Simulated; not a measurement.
# Optical spectrum of KTlSO (model structure), level by level, part 2 of 2

Aim: to see which settings the spectrum of KTlSO (model structure) depends on, and what each costs. The cell was made here by substitution or stacking, whether or not such a phase is known. It was built so: 1 of the 2 O atoms of the cell replaced by S in the R-3m structure of KTlO2.

DFT, PBE, plane-wave PAW, default files, scalar-relativistic, independent-particle optical response without local fields.

So far, electronic dielectric constant ε∞, mean over x, y and z (by symmetry where fewer were run): step 3 (spectrum) 8.22.

**5. Norm-conserving files (continued)**

Level of this step: DFT, PBE, plane waves, norm-conserving files, scalar-relativistic, independent-particle optical response without local fields.

The Im ε, E ∥ x or y has structure finer than the step of the table below, so its rows give means over 0.5 eV, whole bins alone (the curve runs from 0 to 22 eV). Peaks (eV: height): base run 2.65: 5.96, 3.60: 10.2, 4.90: 11.1, 18.10: 1.90; norm-conserving files 2.65: 5.94, 3.55: 10.4, 4.85: 11.0.

The runs together, line E ∥ x or y. Table of Im ε, E ∥ x or y by photon energy; means over each step:

| photon energy (eV) | base run | norm-conserving files |
| --- | --- | --- |
| 0.5 | 1.32 | 1.33 |
| 1.0 | 1.06 | 1.08 |
| 1.5 | 1.22 | 1.24 |
| 2.0 | 3.16 | 3.22 |
| 2.5 | 5.06 | 5.09 |
| 3.0 | 4.78 | 4.84 |
| 3.5 | 8.68 | 8.84 |
| 4.0 | 6.01 | 5.98 |
| 4.5 | 6.75 | 6.79 |
| 5.0 | 9.45 | 9.35 |
| 5.5 | 4.42 | 4.42 |
| 6.0 | 4.11 | 4.12 |
| 6.5 | 3.31 | 3.30 |
| 7.0 | 3.97 | 3.97 |
| 7.5 | 3.47 | 3.49 |
| 8.0 | 3.30 | 3.31 |
| 8.5 | 2.85 | 2.87 |
| 9.0 | 1.89 | 1.91 |
| 9.5 | 1.92 | 1.93 |
| 10.0 | 2.08 | 2.09 |
| 10.5 | 1.91 | 1.92 |
| 11.0 | 1.68 | 1.69 |
| 11.5 | 1.38 | 1.40 |
| 12.0 | 1.34 | 1.36 |
| 12.5 | 1.33 | 1.34 |
| 13.0 | 1.05 | 1.06 |
| 13.5 | 0.862 | 0.874 |
| 14.0 | 0.777 | 0.784 |
| 14.5 | 0.764 | 0.774 |
| 15.0 | 0.836 | 0.852 |
| 15.5 | 0.628 | 0.644 |
| 16.0 | 0.713 | 0.722 |
| 16.5 | 0.603 | 0.615 |
| 17.0 | 0.709 | 0.720 |
| 17.5 | 1.16 | 1.18 |
| 18.0 | 1.72 | 1.74 |
| 18.5 | 1.08 | 1.10 |
| 19.0 | 1.00 | 1.02 |
| 19.5 | 0.864 | 0.882 |
| 20.0 | 1.00 | 1.02 |
| 20.5 | 1.01 | 1.03 |
| 21.0 | 0.946 | 0.968 |
| 21.5 | 1.26 | 1.29 |

ε∞ goes from 8.22 to 8.29, the least direct gap goes from 0.242 to 0.240 eV, the onset goes from 0.398 to 0.396 eV and the main peak hardly moves (4.876 to 4.868 eV), at 2.8 times the base run's time.

**6. All-electron LAPW**

The same functional with all electrons and no frozen core.

This step: DFT, PBE, all-electron LAPW, scalar-relativistic, independent-particle optical response without local fields.

Contents of input.yaml:

```yaml
crystal:
  lattice:
    - [1.8935201094, 1.0932243449, 6.799489704]
    - [-1.8935201094, 1.0932243449, 6.799489704]
    - [0.0, -2.1864486898, 6.799489704]
  atoms:
    - { symbol: Tl, position: [0.0101109654, 0.0101109654, 0.0101109654] }
    - { symbol: K, position: [0.485694366, 0.485694366, 0.485694366] }
    - { symbol: S, position: [0.2685637075, 0.2685637075, 0.2685637075] }
    - { symbol: O, position: [0.735630961, 0.735630961, 0.735630961] }
kpoints:
  mp_grid: { grid: [7, 7, 7] }
scf:
  occupations: { method: gaussian, width: 0.02 }
hamiltonian:
  xc: pbe
  pseudopotentials: { kind: all_electron, lapw: {} }
output:
  optics:
    e_range: [0, 22]
    de: 0.05
    sigma: 0.15
    nscf_kmesh: { grid: [10, 10, 10] }
    bands: { spectra_wanted_up_to: 22 }
```

The run is started by

```sh
$ dft run input.yaml --threads 4 --pin off --max-ram 8192MiB --backend cpu --events-out ev --progress --plain --runs-dir out
```

Numbers of over 12 decimals in the logs are rounded to 6 here.

The program printed:

```text
[...]
Crystal: 4 atoms, lattice volume = 84.451 Å³
Basis set: ecut = 316.246253 eV, 1087 PW (Γ), FFT grids on a1−a3, a2−a3, a3, exchange–correlation at level 2
Bands: 51, of which v1, the nominal top of the filled ones, is band 42 counted from 1 (41 counted from 0)
[...]
k-points: 44 of 343 (time reversal used)
[...]
SCF 1 converged in 17 iterations: F = -580072.241255 eV  dr2 = 5.44e-13
[...]
SCF converged after 17 iterations
Free energy (F): -580072.241255 eV
[...]
Fermi energy:    8.693897 eV
[...]
(head of the table of spectra)
# eps_inf(xx yy zz) = 11.751180 11.751180 6.593841
# eps_inf_bands = summed_not_served
# eps_inf_summed_bands(xx yy zz) = 11.751180 11.751180 6.593841
# eps_inf_relative_error = 0.2439
# f_sum_n_eff(xx yy zz) = 32.630205 32.630205 32.650269 of n_electrons = 84.000000
# n_bands = 100
# n_bands_set_by = photon_energy
# valid_up_to_ev = 37.853390
# evaluated_top_ev = 410.000000
```

Elapsed: 1.9 min, on 4 threads of AMD EPYC 7B13 (Zen 3), shared host; peak memory 1.2 GiB; 7.3 min of CPU time.

Numbers from this step:

| Property | Result |
| --- | --- |
| electronic dielectric constant ε∞, mean over x, y and z (by symmetry where fewer were run) | 10.03 |
| centre of weight of the strongest loss peak in the window | 13.40 eV |
| least direct gap on the mesh | 0.2433 eV |
| bands summed | 100 |
| spectra valid up to | 37.85 eV |
| electrons in the f-sum | 32.63 |

The sum runs over mesh points 0.19 Å⁻¹ apart with no interpolation, so peaks are partly noise of the mesh and static values carry its error.

The Im ε, E ∥ x or y has structure finer than the step of the table below, so its rows give means over 1 eV, whole bins alone (the curve runs from 0 to 22 eV). Peaks (eV: height): base run 2.6: 5.96, 3.6: 10.2, 4.9: 11.1, 18.1: 1.90; all-electron LAPW 0.3: 4.29, 3.5: 9.18, 4.8: 11.0, 5.5: 6.64.

The runs together, line E ∥ x or y. The Im ε, E ∥ x or y by photon energy; means over each step:

| photon energy (eV) | base run | all-electron LAPW |
| --- | --- | --- |
| 1 | 1.11 | 1.21 |
| 2 | 3.04 | 3.13 |
| 3 | 5.75 | 5.72 |
| 4 | 6.78 | 6.80 |
| 5 | 7.90 | 7.88 |
| 6 | 3.90 | 3.88 |
| 7 | 3.77 | 3.76 |
| 8 | 3.22 | 3.21 |
| 9 | 2.06 | 2.09 |
| 10 | 2.02 | 2.02 |
| 11 | 1.67 | 1.67 |
| 12 | 1.37 | 1.38 |
| 13 | 1.05 | 1.05 |
| 14 | 0.779 | 0.768 |
| 15 | 0.777 | 0.785 |
| 16 | 0.663 | 0.660 |
| 17 | 0.779 | 0.779 |
| 18 | 1.50 | 1.50 |
| 19 | 0.925 | 0.932 |
| 20 | 0.980 | 0.976 |
| 21 | 0.991 | 0.989 |

ε∞ goes from 8.22 to 10.0, the least direct gap goes from 0.242 to 0.243 eV and the centre of weight of the strongest loss peak goes from 13.3 to 13.4 eV, at 1.8 times the base run's time. This run lacks the estimate for the higher bands; the summed bands alone gave 8.16 in the other. Part of this change is the error of a sum at mesh points without interpolation, not the method.

**7. Cost and result**

Times are for 4 threads of AMD EPYC 7B13 (Zen 3), shared host. The runs compared:

| no. | run | electronic dielectric constant ε∞, mean over x, y and z (by symmetry where fewer were run) | least direct gap on the mesh (eV) | centre of weight of the strongest loss peak in the window (eV) | time | memory (GiB) |
| --- | --- | --- | --- | --- | --- | --- |
| 1 | spectrum | 8.224 | 0.2416 | 13.34 | 64 s | 1.7 |
| 2 | sum at the mesh points, 10×10×10 (k not converged) | 10.12 | 0.2416 | 13.31 | 21 s | 0.91 |
| 3 | norm-conserving files | 8.290 | 0.2402 | 13.32 | 2.9 min | 3.3 |
| 4 | all-electron LAPW (k not converged) | 10.03 | 0.2433 | 13.40 | 1.9 min | 1.2 |

**8. Results**

| Quantity | Value |
| --- | --- |
| electronic dielectric constant ε∞, mean over x, y and z (by symmetry where fewer were run) (independent particles) | 8.22 |
| absorption onset, first axis (α over 10⁴ cm⁻¹, or the direct gap if that lies higher) | 0.398 eV |
| main peak of Im epsilon, first axis | 4.88 eV |
| centre of weight of the strongest loss peak in the window, first axis | 13.3 eV |
| photocurrent from vertical transitions in a film 500 nm thick on a perfect mirror (two passes), AM1.5G, no front reflection, all carriers collected | 61.8 mA/cm² |

ε∞ moves most in “sum at the mesh points, 10×10×10” (+23 %) and “all-electron LAPW, against the summed bands alone” (+23 %, partly through the sum over k). It changes by under 1 % in “norm-conserving files”. The absorption coefficient passes 10⁴ cm⁻¹ at 0.40 eV, in the infrared, so it absorbs across the visible. Across the runs of step 7 the electronic dielectric constant ε∞, mean over x, y and z (by symmetry where fewer were run) runs from 8.22 (spectrum) to 10.1 (sum at the mesh points, 10×10×10 (k not converged)), while the wall time spans a factor of 8.4. Excitons and phonon-assisted transitions are missing, and so are local fields; PBE gaps are as a rule too small, which pulls the onset down and ε∞ up, while the missing spin-orbit coupling works the other way with such heavy atoms. In the base run ε includes the program's bounded estimate of what the bands above those summed add. Spin-orbit coupling is left out although heavy atoms are present.

[Logs are printed without paths, hosts, clocks, repeated set-up lines and the standing remarks that a program may print on its own settings, such as how far it seeks lower states.]

[Hosts, paths, dates, database ids (printed as entryN), source tags and the programs' standing remarks are cut or masked in the printed files.]
